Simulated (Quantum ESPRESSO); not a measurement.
## CaO (Lime): heat capacity C_V against temperature, fitted and tested on a withheld row

System: CaO (Lime), 1 Ca and 1 O in the cell, space group Fm-3m. Cell as run: a = 3.326, b = 3.326, c = 3.326 Å, angles 60.0, 60.0, 60.0°, 2 atoms. From the study “CaO (Lime): phonons by linear response”.

Method: DFT LDA, scalar-relativistic, plane waves, PseudoDojo norm-conserving pseudopotentials (Quantum ESPRESSO 7.5). Settings shared by all rows: cutoff 84 Ry, 8×8×8 k-mesh, fixed occupations, 4×4×4 q-mesh, acoustic sum rule “simple”, DOS mesh 17×17×17. These are harmonic frequencies at zero temperature: anharmonic shifts and linewidths and thermal expansion are left out.

Harmonic thermodynamic functions per atom, summed over the density of states scaled to three modes an atom; melting is ignored.

The table, with one value held back:

```tsv
temperature (K)	heat capacity C_V (J/mol-atom/K)
0	0.00
50	1.34
100	7.55
200	17.03
300	20.82
400	22.47
500	?
600	23.79
700	24.09
800	24.28
900	24.42
1000	24.52
```

Q: What heat capacity C_V should the row at temperature = 500 K hold? Fit a suitable law to the other rows.

**Law.** At high temperature the harmonic heat capacity approaches 3R as C_V = 3R (1 − Θ²/20T² + b/T⁴), a parabola in 1/T², with Θ the second-moment Debye temperature. Only rows above 0.85 × 3R are used. In symbols, C_V = c0 + c1 w + c2 w², w = 10⁴/T², with heat capacity C_V in J/mol-atom/K.

**Fit.** Least squares on 6 rows gives c0 = 24.9435, c1 = -43.0885 and c2 = 56.2068.

```tsv
temperature (K)	w	computed	fit	computed − fit
400	0.0625	22.47	22.470	0.000
600	0.027778	23.79	23.790	0.000
700	0.020408	24.09	24.088	0.002
800	0.015625	24.28	24.284	-0.004
900	0.012346	24.42	24.420	0.000
1000	0.01	24.52	24.518	0.002
```

The intercept, 24.94, stands against 3R = 24.94 J/(mol K). From the linear term, Θ = √(−20 × 10⁴ c1 / c0) = 588 K.

**Prediction.** At temperature = 500 K, w = 0.04, so the law predicts 23.310 J/mol-atom/K. The computed value is 23.31 J/mol-atom/K, within one unit of its last digit of the prediction. The row lies between fitted rows, so this is an interpolation. The miss is of the size of the rounding of the printed values.

Measured cost of this study's runs, whether or not they are used above (LDA, CaO, 2 atoms, k-mesh 8×8×8, cutoff 84 Ry), on shared hosts:

| program | run | q-mesh | hardware | wall time |
| --- | --- | --- | --- | --- |
| Quantum ESPRESSO's pw.x | SCF | – | 4 MPI ranks of Arm Neoverse V1 | 6.7 s |
| Quantum ESPRESSO's ph.x | phonons by linear response | 4×4×4 | 4 MPI ranks of Arm Neoverse V1 | 33 min |
| Quantum ESPRESSO's matdyn.x | phonon density of states | 4×4×4 | 1 thread of Arm Neoverse V1 | 7 s |

Each time is that of one step. Some steps read the files of earlier runs, which need not all be listed here.

[Host names and launcher messages were left out of these logs when they were recorded.]

[Logs are printed without paths, hosts, clocks, repeated set-up lines and the standing remarks that a program may print on its own settings, such as how far it seeks lower states.]

[Hosts, paths, dates, database ids (printed as entryN), source tags and the programs' standing remarks are cut or masked in the printed files.]
